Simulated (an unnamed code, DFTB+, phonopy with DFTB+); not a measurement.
# AlAs (P6_3mc): cheap methods against DFT phonons, part 2 of 4

Wanted: phonons of AlAs (P6_3mc) from tight binding beside DFT, with their cost.

unnamed code; DFT LDA, scalar-relativistic, plane waves, PAW (first level; the others are named where they enter).

So far. Step 2 (A probe with smearing): A gap of 1.7 eV opens on this mesh, so the crystal is taken as an insulator; the start stands at -1.7 GPa. Step 4 (Tight relaxation): The pressure is down to 1.9e-4 GPa, small enough for phonons.

### Step 5. Linear response in the unnamed code

Linear response needs no supercell and no finite shift, so it serves as the reference. The response to a field is asked too, for the Born charges and infrared strengths. Its interpolated bands hold the LO-TO term, so only solved modes are compared with the displaced cells.

Input file input.yaml:

```yaml
crystal:
  lattice:
    - [3.9710127119, 2.9e-09, 0.0]
    - [-1.9855063584, 3.4389978858, 0.0]
    - [0.0, 0.0, 6.528579755]
  atoms:
    - { symbol: Al, position: [0.3333333333, 0.6666666667, 0.0007861117] }
    - { symbol: Al, position: [0.6666666667, 0.3333333333, 0.5007861117] }
    - { symbol: As, position: [0.3333333333, 0.6666666667, 0.3752138883] }
    - { symbol: As, position: [0.6666666667, 0.3333333333, 0.8752138883] }
kpoints:
  mp_grid: { grid: [9, 9, 4] }
hamiltonian:
  xc: lda
scf:
  occupations: { method: fixed }
output:
  eigenvalues: true
phonons:
  method: dfpt
  dielectric: true
  rigid_motions: translations
  qmesh: [3, 3, 2]
  temperatures: { t_max: 1000, t_step: 50 }
  qpath:
    path:
      - [[0.0, 0.0, 0.0], [0.5, 0.0, 0.0], [0.33333333, 0.33333333, 0.0], [0.0, 0.0, 0.0], [0.0, 0.0, 0.5], [0.5, 0.0, 0.5], [0.33333333, 0.33333333, 0.5], [0.0, 0.0, 0.5]]
      - [[0.5, 0.0, 0.5], [0.5, 0.0, 0.0]]
      - [[0.33333333, 0.33333333, 0.5], [0.33333333, 0.33333333, 0.0]]
    npoints: 12
```

Command:

```sh
> dft run input.yaml --threads 2 --pin off --max-ram 5120MiB --backend cpu --events-out ev --progress --plain --runs-dir out
```

Numbers of over 12 decimals in the logs are rounded to 6 here.

The program printed:

```text
Warning: phonons: the dynamical matrix that this run interpolates holds no multipole term above the dipole-dipole one, and a site of this crystal is no centre of inversion, so its interpolated transverse optical and acoustic branches and sound speeds can stay off near Gamma, and the density of states and the thermodynamics with them. What a run solves at a wave vector of phonons.qpoints, Gamma apart, where the deck admits one, is free of this, and under fd what a larger phonons.supercell samples
[...]
Crystal: 4 atoms, lattice volume = 89.156 Å³
Basis set: ecut = 420 eV, 1761 PW (Γ), exchange–correlation on 54×54×96 points (8 copies of the dense FFT grid, shifted against one another)
Bands: 22, of which v1, the nominal top of the filled ones, is band 18 counted from 1 (17 counted from 0)
Symmetry: 12 space group operations
k-points: 95 of 324 (irreducible under 2 space group operations, time reversal used)
[...]
SCF iter   1: F=—  HF=-10574.965964 eV  |F-HF|=—  |Δ(HF+E_count)|=         —  Δρ=3.88e-3  dr2=6.37e-3  ethr=1.77e-3  ⟨swp⟩=5.0  Hψ=8524  notcnv=0  defer=181
[...]
SCF iter   9: F=-10574.963781 eV  HF=-10574.963781 eV  |F-HF|=3.64e-12  |Δ(HF+E_count)|=  1.46e-11  Δρ=6.33e-8  dr2=4.58e-12  ethr=1.00e-12  ⟨swp⟩=6.3  Hψ=10429  notcnv=0
SCF 1 converged in 9 iterations: F = -10574.963781 eV  dr2 = 4.58e-12
[...]
NSCF: frozen V_eff on 4 k-points
DFPT response loops at Γ: preconditioner auto → Resta (q_TF=auto, 2.346 Å⁻¹)  ε∞=6.0 (no band partly filled); β = 1.00, the filter's whole step (`scf.mixing.beta` (0.50) is not read by the response loops at its default; to damp them type it under 1.00, their step now; it binds the ground state too); Broyden in place of MSR1
── the response to a field inside a basis, on 12×12×6 k-points: an SCF that follows is theirs, and a resumed run solves both again ──
Bands: 19, of which v1, the nominal top of the filled ones, is band 18 counted from 1 (17 counted from 0)
k-points: 126 of 864 (irreducible under 4 space group operations, time reversal used)
[...]
Eigensolver: Dense (126 Hₖ)
SCF iter   1: F=—  HF=-10574.956693 eV  |F-HF|=—  |Δ(HF+E_count)|=         —  Δρ=8.28e-5  dr2=3.22e-6  ethr=1.00e-1
[...]
SCF iter   4: F=-10574.956690 eV  HF=-10574.956690 eV  |F-HF|=2.10e-9  |Δ(HF+E_count)|=   7.77e-8  Δρ=2.85e-6  dr2=8.58e-9  ethr=7.77e-10
SCF 1 converged in 4 iterations: F = -10574.956690 eV  dr2 = 8.58e-9
[...]
WARN: field response: ε∞ stands inside a basis, on 12×12×6 points; the force constants stand on the 9×9×4 k-mesh, whose period is 9.09 times the interband length at k = (0.0000, 0.0000, 0.0000), direct gap 1.744 eV, under 14: take them and everything formed from them as unconverged, and compare with a denser kpoints.mp_grid
[...]
DFPT response loops at q = (0, 0, -0.5) (fractional): preconditioner auto → Resta (q_TF=auto, 2.346 Å⁻¹)  ε∞=6.0 (no band partly filled); β = 1.00, the filter's whole step (`scf.mixing.beta` (0.50) is not read by the response loops at its default; to damp them type it under 1.00, their step now; it binds the ground state too); Broyden in place of MSR1
[...]
SCF converged after 9 iterations
Free energy (F): -10574.963781 eV
[...]
Internal energy: -10574.963781 eV  (E = F + TS)
E sigma→0 (E₀):  -10574.963781 eV
Fermi energy:    6.411394 eV
[...]
--- Band table (eV; the first three rows and the last of 95) ---
  k-point 0: bands = [... 14 lower, 5.4270, 6.2777, 6.4114, 6.4114, 8.1555, 8.4078, 10.3931, 10.3931]
  k-point 1: bands = [... 14 lower, 5.5470, 5.5470, 6.2365, 6.2365, 8.3644, 9.3617, 10.5310, 10.5310]
  k-point 2: bands = [... 14 lower, 5.8652, 5.8652, 5.8652, 5.8652, 8.9393, 8.9393, 10.9724, 10.9724]
  k-point 94: bands = [... 14 lower, 3.7506, 3.7506, 4.7338, 4.7338, 9.3986, 9.3986, 11.1851, 11.1851]
--- Phonons (Γ-DFPT): 4 representative perturbations + reference, on 95 of 324 k-points (Σ response iterations 12) ---
  k mesh reduced under 2 symmetry operations, with k and −k counted as one. Each operation leaves every solved perturbation unchanged. A smaller set is not considered because the run solves the response to a homogeneous field
  ASR residual: 2.551e-5 → 0.000e0 eV/Å²; symmetrization residual: 7.312e-6 eV/Å²
  ASR residual per site (eV/Å²): 1.21e-5 1.21e-5 2.55e-5 2.55e-5
  Γ frequencies (cm⁻¹): 0.00 0.00 0.00 68.23 68.23 210.72 346.37 346.37 353.97 357.32 357.32 363.63
  ε∞ (high-frequency dielectric tensor):
        9.304570     0.000000     0.000000
        0.000000     9.304570     0.000000
       -0.000000     0.000000     9.703785
  ε⁰ (static dielectric tensor: ions relaxed, cell fixed):
       11.197020     0.000000     0.000000
        0.000000    11.197020    -0.000000
       -0.000000    -0.000000    11.969944
  ε⁰ − ε∞ (ionic part):
        1.892449    -0.000000     0.000000
       -0.000000     1.892449    -0.000000
        0.000000    -0.000000     2.266159
  softest optical mode at Γ: 68.23 cm⁻¹; the repairs (sum rule, projections) moved no ω² at Γ by more than (1.00 cm⁻¹)²
  Born effective charges Z* (e; rows j = field, columns β = displacement):
    site 0:
         2.08385    0.00000   -0.00000
         0.00000    2.08385   -0.00000
        -0.00000   -0.00000    2.25894
    site 1:
         2.08385    0.00000    0.00000
         0.00000    2.08385    0.00000
        -0.00000    0.00000    2.25894
    site 2:
        -2.08385   -0.00000    0.00000
        -0.00000   -2.08385   -0.00000
         0.00000    0.00000   -2.25894
    site 3:
        -2.08385   -0.00000   -0.00000
        -0.00000   -2.08385    0.00000
        -0.00000   -0.00000   -2.25894
  Z* charge neutrality: 4.045e-3 e pre-enforcement
  solved inside a basis spanned on kpoints, on 12×12×6 k-points, its susceptibility summed on 14×14×8: ε∞ is read to err by 4.0e-2, Z* by 1.8e-2 e (field_mesh: kpoints solves on kpoints); Z* is corrected for what the basis lacks
  optical modes at Γ without the LO–TO term, one row a degenerate level:
      ω (cm⁻¹)  modes    IR ((D/Å)²/amu)
         68.23      2             0.0000
        210.72      1             0.0000
        346.37      2             0.0000
        353.97      1            11.8691
        357.32      2            20.2009
        363.63      1             0.0000
  optical modes at Γ + LO–TO along q̂ = [1.0000, 0.0000, 0.0000]:
      ω (cm⁻¹)  modes    IR ((D/Å)²/amu)
         68.23      2             0.0000
        210.72      1             0.0000
        346.37      2             0.0000
        353.97      1            11.8691
        357.32      1            10.1004
        363.63      1             0.0000
        391.98      1            10.1004
  optical modes at Γ + LO–TO along q̂ = [0.0000, 1.0000, 0.0000]:
      ω (cm⁻¹)  modes    IR ((D/Å)²/amu)
         68.23      2             0.0000
        210.72      1             0.0000
        346.37      2             0.0000
        353.97      1            11.8691
        357.32      1            10.1004
        363.63      1             0.0000
        391.98      1            10.1004
  optical modes at Γ + LO–TO along q̂ = [0.0000, 0.0000, 1.0000]:
      ω (cm⁻¹)  modes    IR ((D/Å)²/amu)
         68.23      2             0.0000
        210.72      1             0.0000
        346.37      2             0.0000
        357.32      2            20.2009
        363.63      1             0.0000
        393.14      1            11.8691
--- Phonons (arbitrary-q DFPT): 6 irreducible q on the 3×3×2 mesh ---
  q = [0.0000, 0.0000, 0.0000] (star 1, of the zone-centre solve; hermiticity 6.63e-7, symmetrization 3.56e-7): -0.00 0.00 0.00 68.23 68.23 210.72 346.37 346.37 353.97 357.32 357.32 363.63
  q = [0.0000, 0.0000, -0.5000] (star 1, 4 solved perturbations in 276 linear systems a pass and spin channel, the states on 95 of 324 k-point pairs; hermiticity 2.99e-7, symmetrization 8.51e-9): 57.54 57.54 57.54 57.54 147.37 147.37 350.95 350.95 350.95 350.95 380.41 380.41
  q = [0.0000, 0.3333, 0.0000] (star 6, 12 solved perturbations on 180 of 324 k-point pairs; hermiticity 8.12e-7, symmetrization 6.81e-7): 64.81 86.19 90.84 134.13 157.16 198.86 332.83 333.41 338.68 348.51 354.22 378.54
[...]
sum rule: each row above includes the acoustic sum rule's correction from the zone centre's row sums; it moved no ω² by more than (0.35 cm⁻¹)²
  mesh force constants: q→R imaginary residual 1.46e-16; ASR residual 2.551e-5 → 0.000e0 eV/Å²; symmetrization residual 8.882e-15 eV/Å²
  interpolated dispersion: 112 rows × 12 modes
  density of states and harmonic sums: on the 18×18×10 q-mesh, interpolated from the force constants of a 3×3×2 supercell (with the dipole–dipole term)
  largest difference from the sums on the solved wave vectors: F 3.59e-2 eV, S 5.02e-5 and C_V 1.43e-5 eV/K
  zero-point energy: 0.175167 eV/cell   skipped modes (ω ≤ 0): 3   left out of the sums: 7.72e-5 of the cell's modes: C_V's classical limit lies that fraction below 3 k_B per atom; for a crystal, a wire or a layer, F and S can be off by more, and a phonons.interpolated_qmesh denser along its periods is the remedy for the sampling
```

Elapsed: 3.4 min, on 2 threads of AMD EPYC 9R45, shared host; peak memory 1.2 GiB.

Worked out from the results:

| Quantity | Value |
| --- | --- |
| sum-rule residual before enforcement | 2.55e-5 eV/Å² |
| miss of the charge sum rule | 0.004045 e |
| estimated error of the dielectric tensor | 0.04019 |
| estimated error of the Born charges | 0.01753 e |
| lowest frequency on the path | 0 cm⁻¹ |
| share of modes beyond 3i cm⁻¹ on the dense interpolated mesh | 0 |
| mean frequency | 235.5 cm⁻¹ |
| Debye temperature (second moment) | 490 K |
| logarithmic mean frequency | 198.8 cm⁻¹ |
| highest optical zone-centre mode (no LO-TO term) | 363.6 cm⁻¹ |
| lowest optical zone-centre mode | 68.23 cm⁻¹ |
| mean high-frequency dielectric constant | 9.438 |
| largest Born charge in size (third of the trace) | 2.142 e |
| mean static dielectric constant | 11.45 |

Frequencies (cm⁻¹) at each irreducible wavevector; negative means imaginary. Frequencies by wavevector:

| q (fractions) | star | mode 1 | mode 2 | mode 3 | mode 4 | mode 10 | mode 11 | mode 12 |
| --- | --- | --- | --- | --- | --- | --- | --- | --- |
| 0 0 0 | 1 | 0 | 0 | 0 | 68.23 | 357.3 | 357.3 | 363.6 |
| 0 0 -0.5 | 1 | 57.54 | 57.54 | 57.54 | 57.54 | 350.9 | 380.4 | 380.4 |
| 0 0.3333 0 | 6 | 64.81 | 86.19 | 90.84 | 134.1 | 348.5 | 354.2 | 378.5 |
| 0 0.3333 -0.5 | 6 | 85.07 | 85.07 | 96.02 | 96.02 | 338.4 | 378.6 | 378.6 |
| 0.3333 0.3333 0 | 2 | 120.7 | 120.7 | 121.3 | 134.3 | 337.2 | 337.2 | 357 |
| 0.3333 0.3333 -0.5 | 2 | 82.86 | 82.86 | 132.2 | 132.2 | 342.4 | 353.7 | 353.7 |

No LO-TO term; unit eigenvectors of the mass-weighted matrix. The modes at Γ (shares of kinetic energy by element, %):

| mode | frequency (cm⁻¹) | Al % | As % |
| --- | --- | --- | --- |
| 1 | 0.0 | 26 | 74 |
| 2 | 0.0 | 26 | 74 |
| 3 | 0.0 | 26 | 74 |
| 4 | 68.2 | 25 | 75 |
| 5 | 68.2 | 25 | 75 |
| 6 | 210.7 | 2 | 98 |
| 7 | 346.4 | 75 | 25 |
| 8 | 346.4 | 75 | 25 |
| 9 | 354.0 | 74 | 26 |
| 10 | 357.3 | 74 | 26 |
| 11 | 357.3 | 74 | 26 |
| 12 | 363.6 | 98 | 2 |

Displacements in mode 4 (68.2 cm⁻¹), the largest set to 1:
```
Al1 -0.96  0.70  0.00
Al2  0.96 -0.70  0.00
As3  1.00 -0.73  0.00
As4 -1.00  0.73  0.00
```

Displacements in mode 12 (363.6 cm⁻¹), the largest set to 1:
```
Al1  0.00  0.00  1.00
Al2  0.00  0.00 -1.00
As3  0.00  0.00 -0.09
As4  0.00  0.00  0.09
```

Transverse modes. Infrared lines, with heights relative to the strongest:

| position (cm⁻¹) | label | IR intensity ((D/Å)²/amu), degenerate modes summed, relative |
| --- | --- | --- |
| 68 | E2 | 0.0 |
| 211 | B1 | 0.0 |
| 346 | E2 | 0.0 |
| 354 | A1 | 59 |
| 357 | E1 | 100 |
| 364 | B1 | 0.0 |

The lowest mode on the 3×3×2 mesh, acoustic ones at Γ apart, lies at 58 cm⁻¹.

### Step 6. Atoms to rest in the given cell, DFTB+ GFN1-xTB

The cell is kept, and the atoms are brought to rest at this level, so that the force constants belong to its own geometry. Extended tight binding keeps a minimal basis and fitted matrix elements, to save cost against DFT; its parameters were fitted to molecules.

This step: GFN1-xTB tight binding, periodic (DFTB+ 25.1).

Input file relax.py:

```python
import os
import numpy as np
from ase.io import read, write
from ase.units import Rydberg
from ase.calculators.dftb import Dftb
from ase.constraints import FixSymmetry
from ase.optimize import BFGS

def calculator(label):
    return Dftb(label=label, directory=label, kpts={'size': (9, 9, 4), 'gamma': True}, Hamiltonian_='xTB', Hamiltonian_Method='GFN1-xTB', Hamiltonian_SCCTolerance=1e-8, Hamiltonian_MaxSCCIterations=200, Hamiltonian_Filling='Fermi { Temperature [K] = 300 }', Hamiltonian_Mixer='Broyden { MixingParameter = 0.1 }')

atoms = read('POSCAR')
atoms.set_constraint(FixSymmetry(atoms))
atoms.calc = calculator('relax')
opt = BFGS(atoms, trajectory='relax.traj')
if not opt.run(fmax=0.002, steps=60):
    raise RuntimeError('relaxation not converged')
print('cell', atoms.cell.cellpar().round(4), 'volume per atom', round(atoms.get_volume() / len(atoms), 4))
atoms.set_constraint()
if not os.environ.get('OMPI_COMM_WORLD_RANK', '0').strip('0'):
    write('POSCAR_relaxed', atoms, format='vasp', direct=True, parallel=False)
```

Input file POSCAR:

```
Al As
 1.0000000000000000
     3.9710127118963419    0.0000000028645082    0.0000000000000000
    -1.9855063584289077    3.4389978858209140    0.0000000000000000
     0.0000000000000000    0.0000000000000000    6.5285797550000000
 Al  As 
   2   2
Direct
  0.3333333333333334  0.6666666666666666  0.0007861117000000
  0.6666666666666669  0.3333333333333333  0.5007861117000001
  0.3333333333333334  0.6666666666666666  0.3752138883000001
  0.6666666666666669  0.3333333333333333  0.8752138883000000
```

Command:

```sh
> OMP_NUM_THREADS=2 python relax.py
```

The program printed:

```text
[clock times left out]
Step          Energy          fmax
BFGS:    0     -203.586921        0.062453
BFGS:    1     -203.587119        0.049188
BFGS:    2     -203.587441        0.000826
cell [  3.971    3.971    6.5286  90.      90.     120.    ] volume per atom 22.2891
```

No atom moved by 0.005 Å in the relaxation.

The free energy falls by 0.1 meV an atom, and the optimiser's largest gradient ends at 8.3e-4 eV/Å.

### Step 7. Displaced cells, DFTB+ GFN1-xTB

Moving one atom of a 3×3×2 supercell by 0.03 Å and reading all forces gives a row of force constants; symmetry keeps the number of cells small.

Input file forces.py:

```python
import os
import numpy as np
from ase.io import read, write
from ase.units import Rydberg
from ase.calculators.dftb import Dftb
from glob import glob

def calculator(label):
    return Dftb(label=label, directory=label, kpts={'size': (3, 3, 2), 'gamma': True}, Hamiltonian_='xTB', Hamiltonian_Method='GFN1-xTB', Hamiltonian_SCCTolerance=1e-8, Hamiltonian_MaxSCCIterations=200, Hamiltonian_Filling='Fermi { Temperature [K] = 300 }', Hamiltonian_Mixer='Broyden { MixingParameter = 0.1 }')

forces = []
for name in sorted(glob('POSCAR-*')):
    atoms = read(name, format='vasp')
    atoms.calc = calculator(name.replace('POSCAR', 'disp'))
    forces.append(atoms.get_forces())
    print(name, 'energy', round(atoms.get_potential_energy(), 6), 'eV  largest force', round(float(abs(forces[-1]).max()), 5), 'eV/A', flush=True)
np.save('forces.npy', np.array(forces))
```

Input file POSCAR:

```
Al As
 1.0000000000000000
     3.9710127133075592    0.0000000000000000    0.0000000000000000
    -1.9855063816537797    3.4389978740415610    0.0000000000000000
     0.0000000000000000    0.0000000000000000    6.5285797999999984
 Al  As 
   2   2
Direct
  0.3333333333333333  0.6666666666666667  0.0014295000000000
  0.6666666666666665  0.3333333333333334  0.5014295000000000
  0.3333333333333333  0.6666666666666667  0.3745705000000000
  0.6666666666666665  0.3333333333333334  0.8745704999999998
```

Input file displace.py:

```python
import phonopy
from phonopy.interface.calculator import read_crystal_structure, write_supercells_with_displacements
cell, info = read_crystal_structure('POSCAR', interface_mode='vasp')
ph = phonopy.Phonopy(cell, supercell_matrix=[3, 3, 2], primitive_matrix='P')
ph.generate_displacements(distance=0.03)
write_supercells_with_displacements('vasp', ph.supercell, ph.supercells_with_displacements)
ph.save('phonopy_disp.yaml')
print(len(ph.supercells_with_displacements), 'displaced supercells of', len(ph.supercell), 'atoms')
```

Command:

```sh
> python displace.py
> OMP_NUM_THREADS=2 python forces.py
```

The program printed:

```text
POSCAR-001 energy -3664.570379 eV  largest force 0.18299 eV/A
POSCAR-002 energy -3664.5704 eV  largest force 0.17142 eV/A
POSCAR-003 energy -3664.569718 eV  largest force 0.20784 eV/A
POSCAR-004 energy -3664.569699 eV  largest force 0.21871 eV/A
```

The largest force components lie between 0.17 and 0.22 eV/Å.

(Part 2 of 4 ends here.)

[Host names and launcher messages were left out of these logs when they were recorded.]

[Logs are printed without paths, hosts, clocks, repeated set-up lines and the standing remarks that a program may print on its own settings, such as how far it seeks lower states.]

[Hosts, paths, dates, database ids (printed as entryN), source tags and the programs' standing remarks are cut or masked in the printed files.]
